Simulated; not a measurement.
# Collinear magnetic orders of MnSe

Does MnSe prefer parallel or opposed moments?

Method: PBEsol with U = 4 eV on Mn d; plane-wave spin-polarised DFT, collinear, default PAW files, self-consistent single point.

### 1. Set-up

It takes space group Fm-3m (No. 225, cubic). The conventional cell has a = 5.469 Å, b = 5.469 Å, c = 5.469 Å, α = 90.00°, β = 90.00°, γ = 90.00°. Nearest to Mn lie 6 Se at 2.73 Å. Nearest to Se lie 6 Mn at 2.73 Å. Farther neighbours and most contacts between anions are not listed.

Coordinates:

```cif
data_structure
_symmetry_space_group_name_H-M 'Fm-3m'
_symmetry_Int_Tables_number 225
_cell_length_a 5.4686
_cell_length_b 5.4686
_cell_length_c 5.4686
_cell_angle_alpha 90.000
_cell_angle_beta 90.000
_cell_angle_gamma 90.000
_cell_volume 163.54
loop_
_atom_site_label
_atom_site_type_symbol
_atom_site_symmetry_multiplicity
_atom_site_Wyckoff_symbol
_atom_site_fract_x
_atom_site_fract_y
_atom_site_fract_z
_atom_site_occupancy
Mn1 Mn 4 a 0.00000 0.00000 0.00000 1
Se1 Se 4 b 0.50000 0.00000 0.00000 1
```

### 2. Order 1, typed as ferro +

A self-consistent run from these starting moments shows which magnetic state they lead to.

All moments start parallel, the simplest order.

Input file input.yaml:

```yaml
crystal:
  lattice:
    - [0.0, 2.7342916492, 2.7342916492]
    - [2.7342916492, 0.0, 2.7342916492]
    - [2.7342916492, 2.7342916492, 0.0]
  atoms:
    - { symbol: Mn, position: [0.0, 0.0, 0.0], spin: 4.5 }
    - { symbol: Se, position: [0.5, 0.5, 0.5] }
magnetization:
  spin_polarized: true
kpoints:
  mp_grid: { grid: [8, 8, 8] }
hamiltonian:
  xc: pbesol
  hubbard:
    sites: [{ species: Mn, l: d, u_eff: 4.0 }]
    projectors: ortho-atomic
scf:
  occupations: { method: fermi_dirac, width: 0.1 }
checkpoint:
  write: ground.run
  compress: false
  write_wavefunctions: false
  write_every: 100000
```

Launch:

```
> dft run input.yaml --threads 4 --pin off --max-ram 8192MiB --backend cpu --events-out ev --progress --plain --runs-dir out
```

Numbers of over 12 decimals in the logs are rounded to 6 here.

What it wrote:

```text
Engine: dft, aarch64-unknown-linux-gnu
Pseudopotentials: kind: paw
Pseudopotential: Mn, paw, valence charge 15, recommended cutoff 420 eV (normal), Mn.paw
Pseudopotential: Se, paw, valence charge 16, recommended cutoff 420 eV (normal), Se.paw
Functional definition: PBEsol
  exchange = pbesol_x
  correlation = pbesol_c
Crystal: 2 atoms, lattice volume = 40.885 Å³
Basis set: ecut = 420 eV, 821 PW (Γ)
Bands: 22, of which v1, the nominal top of the filled ones, is band 16 counted from 1 (15 counted from 0)
Symmetry: 48 space group operations
Space group: Fm-3m (ITA 225), of the structure as read, at distance tolerance 3.4e-5 Å
Magnetic group: BNS 225.116 (UNI 1618), of the structure as read, at distance tolerance 3.4e-5 Å
k-points: 29 of 512
Non-local potential: Mn, projectors of the file, l = 0: 3, l = 1: 2, l = 2: 3, l = 3: 1
Non-local potential: Se, projectors of the file, l = 0: 2, l = 1: 2, l = 2: 3, l = 3: 1
PAW form: soft (Blöchl's): semilocal exchange-correlation on the pseudo side does not see the compensation charge
PAW frozen core: Mn, regenerated for the run's functional, and the local potential with it (the file was generated under x = pbe(κ = 0.804, μ = 0.219515), c = pbe(β = 0.066725))
PAW frozen core: Se, regenerated for the run's functional, and the local potential with it (the file was generated under x = pbe(κ = 0.804, μ = 0.219515), c = pbe(β = 0.066725))
PAW one-centre angular grid: Mn, 590 points (default); XC on 64 Gauss nodes
PAW one-centre angular grid: Se, 590 points (default); XC on 64 Gauss nodes
Initial density: superposition of atomic densities (chi_scale 0.1, normalization cell, long waves kept (reshape's long-wave potential 0.00 eV rms))
Starting moments: Σ|m| = 4.5 μB on 1 of 2 sites
Initial wavefunctions: pseudopotential atomic-orbital guess
Functional: x = pbesol(κ = 0.804, μ = 0.123457), c = pbesol(β = 0.046)
SCF iter   1: F=—  HF=-9294.080260 eV  |F-HF|=—  |Δ(HF+E_count)|=         —  Δρ=1.04e-1 (↑7.43e-2 ↓1.04e-1)  dr2=1.41e1  dr2_m=1.20e-1  M=4.122 μB ∫|m|=4.125 μB  β_m=0.30  ethr=3.10e-3  ⟨swp⟩=5.0  Hψ=5073  notcnv=0
preconditioner: auto → Kerker (q_TF=auto, 2.605 Å⁻¹)  [metal: Δε(μ)=0.003 eV  Ē_g=10.244 eV  σ=0.100 eV  W_gap=0.01  n_scr=14 (ndim 8)  ℏωp=20.9 eV  f_vac=0.000  D(μ)=3.07/eV (n_scr^D=26)]
spin=Collinear: Kerker preconditioning applied to the charge; magnetization (m = ρ↑ − ρ↓) channel mixes plain (no charge-response kernel on spin).
SCF iter   2: F=—  HF=-9292.445788 eV  |F-HF|=—  |Δ(HF+E_count)|=    1.63e0  Δρ=3.51e-2 (↑3.51e-2 ↓2.08e-2)  dr2=5.47e-1  dr2_m=2.01e-1  M=4.950 μB ∫|m|=4.955 μB  β_m=1.00  ethr=3.10e-3  ⟨swp⟩=3.1  Hψ=3257  notcnv=0  defer=1
SCF iter   3: F=—  HF=-9292.459691 eV  |F-HF|=—  |Δ(HF+E_count)|=   1.39e-2  Δρ=1.38e-2 (↑1.38e-2 ↓9.84e-3)  dr2=1.72e-1  dr2_m=7.71e-3  M=4.996 μB ∫|m|=5.001 μB  β_m=1.00  ethr=1.76e-3  ⟨swp⟩=2.2  Hψ=1992  notcnv=0  defer=1
SCF iter   4: F=—  HF=-9292.513326 eV  |F-HF|=—  |Δ(HF+E_count)|=   5.36e-2  Δρ=5.29e-3 (↑3.38e-3 ↓5.29e-3)  dr2=2.49e-2  dr2_m=1.47e-3  M=5.000 μB ∫|m|=5.003 μB  β_m=0.30  ethr=5.55e-4  ⟨swp⟩=2.9  Hψ=2802  notcnv=0  defer=1
Mixer restart at iter 4: flushing history
spin-set hold released at iteration 4 (site moments contracting): the magnetisation degrees of freedom join the quasi-Newton model from the next iteration; the mixer history was flushed
SCF iter   5: F=—  HF=-9292.559030 eV  |F-HF|=—  |Δ(HF+E_count)|=   4.57e-2  Δρ=4.31e-3 (↑2.56e-3 ↓4.31e-3)  dr2=1.70e-2  dr2_m=9.32e-4  M=5.000 μB ∫|m|=5.003 μB  β_m=0.65  ethr=8.02e-5  ⟨swp⟩=1.4  Hψ=1559  notcnv=0  defer=1
SCF iter   6: F=—  HF=-9292.601135 eV  |F-HF|=—  |Δ(HF+E_count)|=   4.21e-2  Δρ=1.32e-3 (↑1.32e-3 ↓6.47e-4)  dr2=4.33e-4  dr2_m=1.81e-4  M=5.000 μB ∫|m|=5.003 μB  β_m=0.65  ethr=5.50e-5  ⟨swp⟩=2.0  Hψ=1663  notcnv=0  defer=1
SCF iter   7: F=—  HF=-9292.601232 eV  |F-HF|=—  |Δ(HF+E_count)|=   9.65e-5  Δρ=3.78e-4 (↑3.78e-4 ↓3.41e-4)  dr2=1.32e-4  dr2_m=1.39e-5  M=5.000 μB ∫|m|=5.003 μB  β_m=0.80  ethr=1.40e-6  ⟨swp⟩=2.0  Hψ=2472  notcnv=0  defer=1
SCF iter   8: F=—  HF=-9292.601301 eV  |F-HF|=—  |Δ(HF+E_count)|=   6.97e-5  Δρ=1.46e-4 (↑1.46e-4 ↓1.12e-4)  dr2=2.00e-5  dr2_m=9.63e-7  M=5.000 μB ∫|m|=5.003 μB  β_m=0.90  ethr=4.26e-7  ⟨swp⟩=2.0  Hψ=1579  notcnv=0  defer=1
SCF iter   9: F=—  HF=-9292.601309 eV  |F-HF|=—  |Δ(HF+E_count)|=   7.84e-6  Δρ=4.26e-5 (↑4.26e-5 ↓3.28e-5)  dr2=2.10e-6  dr2_m=4.71e-8  M=5.000 μB ∫|m|=5.003 μB  β_m=0.95  ethr=6.45e-8  ⟨swp⟩=2.0  Hψ=1613  notcnv=0  defer=1
SCF iter  10: F=—  HF=-9292.601310 eV  |F-HF|=—  |Δ(HF+E_count)|=   6.95e-7  Δρ=1.42e-5 (↑1.42e-5 ↓1.28e-5)  dr2=3.94e-7  dr2_m=6.20e-9  M=5.000 μB ∫|m|=5.003 μB  β_m=0.85  ethr=6.79e-9  ⟨swp⟩=2.0  Hψ=2035  notcnv=0  defer=1
SCF iter  11: F=-9292.601310 eV  HF=-9292.601310 eV  |F-HF|=5.22e-9  |Δ(HF+E_count)|=   1.01e-7  Δρ=4.94e-6 (↑4.94e-6 ↓2.97e-6)  dr2=2.26e-8  dr2_m=1.82e-9  M=5.000 μB ∫|m|=5.003 μB  ethr=3.23e-10  ⟨swp⟩=3.4  Hψ=3196  notcnv=0
SCF 1 converged in 11 iterations: F = -9292.601310 eV  dr2 = 2.26e-8
  greatest PAW one-centre occupation: 1.003 electrons in one spin orbital (limit 2), on the Mn atom at site 0 (counted from 0), in its partial waves of l = 1
SCF converged after 11 iterations
Magnetization: 5.0000 μB (18.0000 up, 13.0000 down)
Absolute magnetization: 5.0001 μB (∫|ρ↑−ρ↓|, with the PAW one-centre terms)
Spin contamination: 0.0162 ħ² per cell (⟨S²⟩ above its minimum at these occupations)
Per-site moments (μB) at R_I (Å): [(4.570890, 1.127895305295), (0.074427, 1.127895305295)]
Free energy (F): -9292.601310 eV
Harris-Foulkes:  -9292.601310 eV  (|F-HF|=5.22e-9)
Internal energy: -9292.598797 eV  (E = F + TS)
E sigma→0 (E₀):  -9292.600053 eV
Entropy (-TS):   -0.002513 eV (-1.257 meV/atom)
Fermi energy:    10.952289 eV
--- Per-component energies (eV) ---
  E_band       = -667.751701
  E_kinetic    = 416.256388
  E_local      = -4436.159397  (includes V_loc(G=0)·N_el)
  E_nonlocal   = -338.619677
  E_hartree    = 2014.152755
  E_xc         = -213.145383
  E_vxc        = -239.111270  (∫ρ·V_xc dr)
  E_hubbard    = 0.554751  (on-site DFT+U / exact-exchange correction)
  E_vhub       = -9.418774  (the Hubbard potential's part of the band-sum identity)
  E_paw        = -3144.673763  (= ΣΔE_a)
  E_vpaw       = -88.998809  (= ΣTr[D̂ρ^β])
  E_aug_tail   = -0.000608  (compensation charges beyond the density's cutoff)
  E_ewald      = -3592.141964
  E_core_change = 1.178101  (= ΣΔE_core)
  E_smearing   = -0.002513  (= −TS)
  E_closure    = -0.000000  (closes the sum)
  Σ components = -9292.601310   (vs F -9292.601310, Δ=0.00e0)
Occupation matrices written to <dir>
```

Wall time 2.4 s (4 threads of Arm Neoverse V1, shared host); peak memory 0.45 GiB.

Site moment by atom:

```
atom  site moment (μB)
 Mn1              4.57
 Se2              0.07
```

The run ends ferromagnetic, with moments up to 4.57 μB.

### 3. Order 2, typed as antiferro q=(0,1/2,1/2) +−

Wavevectors q are in fractions of the reciprocal vectors of the first cell as typed.

Opposed moments come next; the k mesh has the same density, so that energies compare.

To compare like with like, the orbital state of the lowest run so far is carried over.

The cell is doubled to 4 atoms to hold this order.

Input file input.yaml:

```yaml
crystal:
  lattice:
    - [0.0, 2.7342916492, 2.7342916492]
    - [5.4685832984, 0.0, 5.4685832984]
    - [5.4685832984, 2.7342916492, 2.7342916492]
  atoms:
    - { symbol: Mn, position: [0.0, 0.0, 0.0], spin: 4.5 }
    - { symbol: Mn, position: [0.0, 0.5, 0.0], spin: -4.5 }
    - { symbol: Se, position: [0.5, 0.0, 0.5] }
    - { symbol: Se, position: [0.5, 0.5, 0.5] }
magnetization:
  spin_polarized: true
kpoints:
  mp_grid: { grid: [8, 4, 8] }
hamiltonian:
  xc: pbesol
  hubbard:
    occupation_matrices:
      a0_more:
        matrix:
          - [0.993, 0.0, 0.0, 0.0, 0.0]
          - [0.0, 0.998, 0.0, 0.0, 0.0]
          - [0.0, 0.0, 0.998, 0.0, 0.0]
          - [0.0, 0.0, 0.0, 0.993, 0.0]
          - [0.0, 0.0, 0.0, 0.0, 0.998]
      a0_less:
        matrix:
          - [0.1068, 0.0, 0.0, 0.0, 0.0]
          - [0.0, 0.0232, 0.0, 0.0, 0.0]
          - [0.0, 0.0, 0.0232, 0.0, 0.0]
          - [0.0, 0.0, 0.0, 0.1068, 0.0]
          - [0.0, 0.0, 0.0, 0.0, 0.0232]
    sites:
      - { site: 0, l: d, u_eff: 4.0, starting_ns: [{ spin: up, occupation_matrix: a0_more }, { spin: down, occupation_matrix: a0_less }] }
      - { site: 1, l: d, u_eff: 4.0, starting_ns: [{ spin: up, occupation_matrix: a0_less }, { spin: down, occupation_matrix: a0_more }] }
    projectors: ortho-atomic
scf:
  occupations: { method: fermi_dirac, width: 0.1 }
  lower_state_search: "off"
checkpoint:
  write: ground.run
  compress: false
  write_wavefunctions: false
  write_every: 100000
```

What it wrote:

```text
[...]
Crystal: 4 atoms, lattice volume = 81.770 Å³
Basis set: ecut = 420 eV, 1611 PW (Γ)
Bands: 43, of which v1, the nominal top of the filled ones, is band 31 counted from 1 (30 counted from 0)
Symmetry: 16 space group operations
[...]
k-points: 39 of 256
[...]
Starting moments: Σ|m| = 9 μB on 2 of 4 sites
Starting magnetic order: antiferromagnet; a translation exchanges its spin sublattices: spin-degenerate at every k-point
[...]
SCF iter   1: F=—  HF=-18588.401677 eV  |F-HF|=—  |Δ(HF+E_count)|=         —  Δρ=9.20e-2 (↑9.20e-2 ↓9.20e-2)  dr2=2.90e1  dr2_m=2.91e-1  M=0.000 μB ∫|m|=8.044 μB  β_m=0.30  ethr=3.10e-3  ⟨swp⟩=4.9  Hψ=5549  notcnv=0  defer=19
[...]
SCF iter   2: F=—  HF=-18584.972350 eV  |F-HF|=—  |Δ(HF+E_count)|=    3.43e0  Δρ=2.89e-2 (↑2.89e-2 ↓2.89e-2)  dr2=9.78e-1  dr2_m=4.21e-1  M=0.000 μB ∫|m|=9.542 μB  β_m=1.00  ethr=3.10e-3  ⟨swp⟩=3.2  Hψ=3854  notcnv=0  defer=69
[...]
spin=Collinear: Resta preconditioning applied to the charge; magnetization (m = ρ↑ − ρ↓) channel mixes plain (no charge-response kernel on spin).
SCF iter   3: F=—  HF=-18584.966190 eV  |F-HF|=—  |Δ(HF+E_count)|=   6.16e-3  Δρ=1.15e-2 (↑1.15e-2 ↓1.15e-2)  dr2=3.30e-1  dr2_m=1.17e-2  M=0.000 μB ∫|m|=9.654 μB  β_m=1.00  ethr=1.58e-3  ⟨swp⟩=2.5  Hψ=2404  notcnv=0  defer=65
[...]
SCF iter  11: F=-18585.218045 eV  HF=-18585.218045 eV  |F-HF|=3.83e-9  |Δ(HF+E_count)|=   6.47e-8  Δρ=7.06e-7 (↑7.06e-7 ↓7.06e-7)  dr2=1.88e-9  dr2_m=5.72e-11  M=0.000 μB ∫|m|=9.767 μB  ethr=1.61e-10  ⟨swp⟩=3.0  Hψ=3766  notcnv=0
SCF 1 converged in 11 iterations: F = -18585.218045 eV  dr2 = 1.88e-9
[...]
SCF converged after 11 iterations
Magnetization: 0.0000 μB (31.0000 up, 31.0000 down)
Absolute magnetization: 9.7680 μB (∫|ρ↑−ρ↓|, with the PAW one-centre terms)
[...]
Per-site moments (μB) at R_I (Å): [(4.545601, 1.127895305295), (-4.545601, 1.127895305295), (-0.022805, 1.127895305295), (0.022805, 1.127895305295)]
Free energy (F): -18585.218045 eV
[...]
Internal energy: -18585.214386 eV  (E = F + TS)
E sigma→0 (E₀):  -18585.216216 eV
Entropy (-TS):   -0.003659 eV (-0.915 meV/atom)
Fermi energy:    10.895257 eV
[...]
--- Specified on-site occupations, and those of the state reported ---
  electrons in the specified blocks: 10.5264 specified, 10.5432 found
  site 1 (l=d) ↑: largest change of an orbital's occupation 0.0036; electrons 0.2832 specified, 0.2923 found; spectral distance 0.0048
  site 0 (l=d) ↓: largest change of an orbital's occupation 0.0036; electrons 0.2832 specified, 0.2923 found; spectral distance 0.0048
[...]
Occupation matrices written to <dir>
```

Elapsed: 3.5 s, on 4 threads; peak memory 0.69 GiB; 13 s of CPU time.

Site moment by atom:

```
atom  site moment (μB)
 Mn1              4.55
 Mn2             -4.55
 Se3             -0.02
 Se4              0.02
```

The run ends antiferromagnetic, with moments up to 4.55 μB, 3.86 meV an atom below the first run in free energy.

### 4. Start 3: antiferro q=(0,0,1/2) +−

A self-consistent run from these starting moments shows which magnetic state they lead to.

To compare like with like, the orbital state of the lowest run so far is carried over.

The cell is doubled to 4 atoms to hold this order.

This run holds the same structure in another cell (b 7.734 → 3.867 Å, c 6.698 → 7.734 Å, α 30.0 → 60.0°, β 54.7 → 60.0°).

Input file input.yaml:

```yaml
crystal:
  lattice:
    - [0.0, 2.7342916492, 2.7342916492]
    - [2.7342916492, 0.0, 2.7342916492]
    - [5.4685832984, 5.4685832984, 0.0]
  atoms:
    - { symbol: Mn, position: [0.0, 0.0, 0.0], spin: 4.5 }
    - { symbol: Mn, position: [0.0, 0.0, 0.5], spin: -4.5 }
    - { symbol: Se, position: [0.5, 0.5, 0.25] }
    - { symbol: Se, position: [0.5, 0.5, 0.75] }
magnetization:
  spin_polarized: true
kpoints:
  mp_grid: { grid: [8, 8, 4] }
hamiltonian:
  xc: pbesol
  hubbard:
    occupation_matrices:
      a0_more:
        matrix:
          - [0.9927, 0.0, 0.0, 0.0001, 0.0]
          - [0.0, 0.9978, 0.0, 0.0, 0.0]
          - [0.0, 0.0, 0.998, 0.0, 0.0]
          - [0.0001, 0.0, 0.0, 0.9927, 0.0]
          - [0.0, 0.0, 0.0, 0.0, 0.9978]
      a0_less:
        matrix:
          - [0.1097, 0.0, 0.0, 0.0014, 0.0]
          - [0.0, 0.0254, 0.0, 0.0, 0.0]
          - [0.0, 0.0, 0.0239, 0.0, 0.0]
          - [0.0014, 0.0, 0.0, 0.1081, 0.0]
          - [0.0, 0.0, 0.0, 0.0, 0.0254]
    sites:
      - { site: 0, l: d, u_eff: 4.0, starting_ns: [{ spin: up, occupation_matrix: a0_more }, { spin: down, occupation_matrix: a0_less }] }
      - { site: 1, l: d, u_eff: 4.0, starting_ns: [{ spin: up, occupation_matrix: a0_less }, { spin: down, occupation_matrix: a0_more }] }
    projectors: ortho-atomic
scf:
  occupations: { method: fermi_dirac, width: 0.1 }
  lower_state_search: "off"
checkpoint:
  write: ground.run
  compress: false
  write_wavefunctions: false
  write_every: 100000
```

What it wrote:

```text
[...]
Free energy (F): -18585.268419 eV
[...]
Internal energy: -18585.268357 eV  (E = F + TS)
E sigma→0 (E₀):  -18585.268388 eV
Entropy (-TS):   -0.000062 eV (-0.016 meV/atom)
Fermi energy:    10.882010 eV
[...]
--- Specified on-site occupations, and those of the state reported ---
  electrons in the specified blocks: 10.5430 specified, 10.6046 found
[...]
Occupation matrices written to <dir>
[key lines of the parts left out:]
SCF converged after 11 iterations
Magnetization: 0.0000 μB (31.0000 up, 31.0000 down)
```

Run time: 10 s. Hardware: 4 threads; peak memory 1.1 GiB.

Site moment by atom:

```
atom  site moment (μB)
 Mn1              4.48
 Mn2             -4.48
 Se3              0.00
 Se4              0.00
```

The run ends antiferromagnetic, with moments up to 4.48 μB, 16.4 meV an atom below the first run in free energy.

[end of part 1 of 2]

[Logs and program files are shortened in this print: banners, set-up blocks, solver, clock and traceback lines can be left out without a mark of their own.]

[Logs are printed without paths, hosts, clocks, repeated set-up lines and the standing remarks that a program may print on its own settings, such as how far it seeks lower states.]

[Hosts, paths, dates, database ids (printed as entryN), source tags and the programs' standing remarks are cut or masked in the printed files.]

[Where a cell is said to come from a database of computed structures, the database is the Materials Project.]
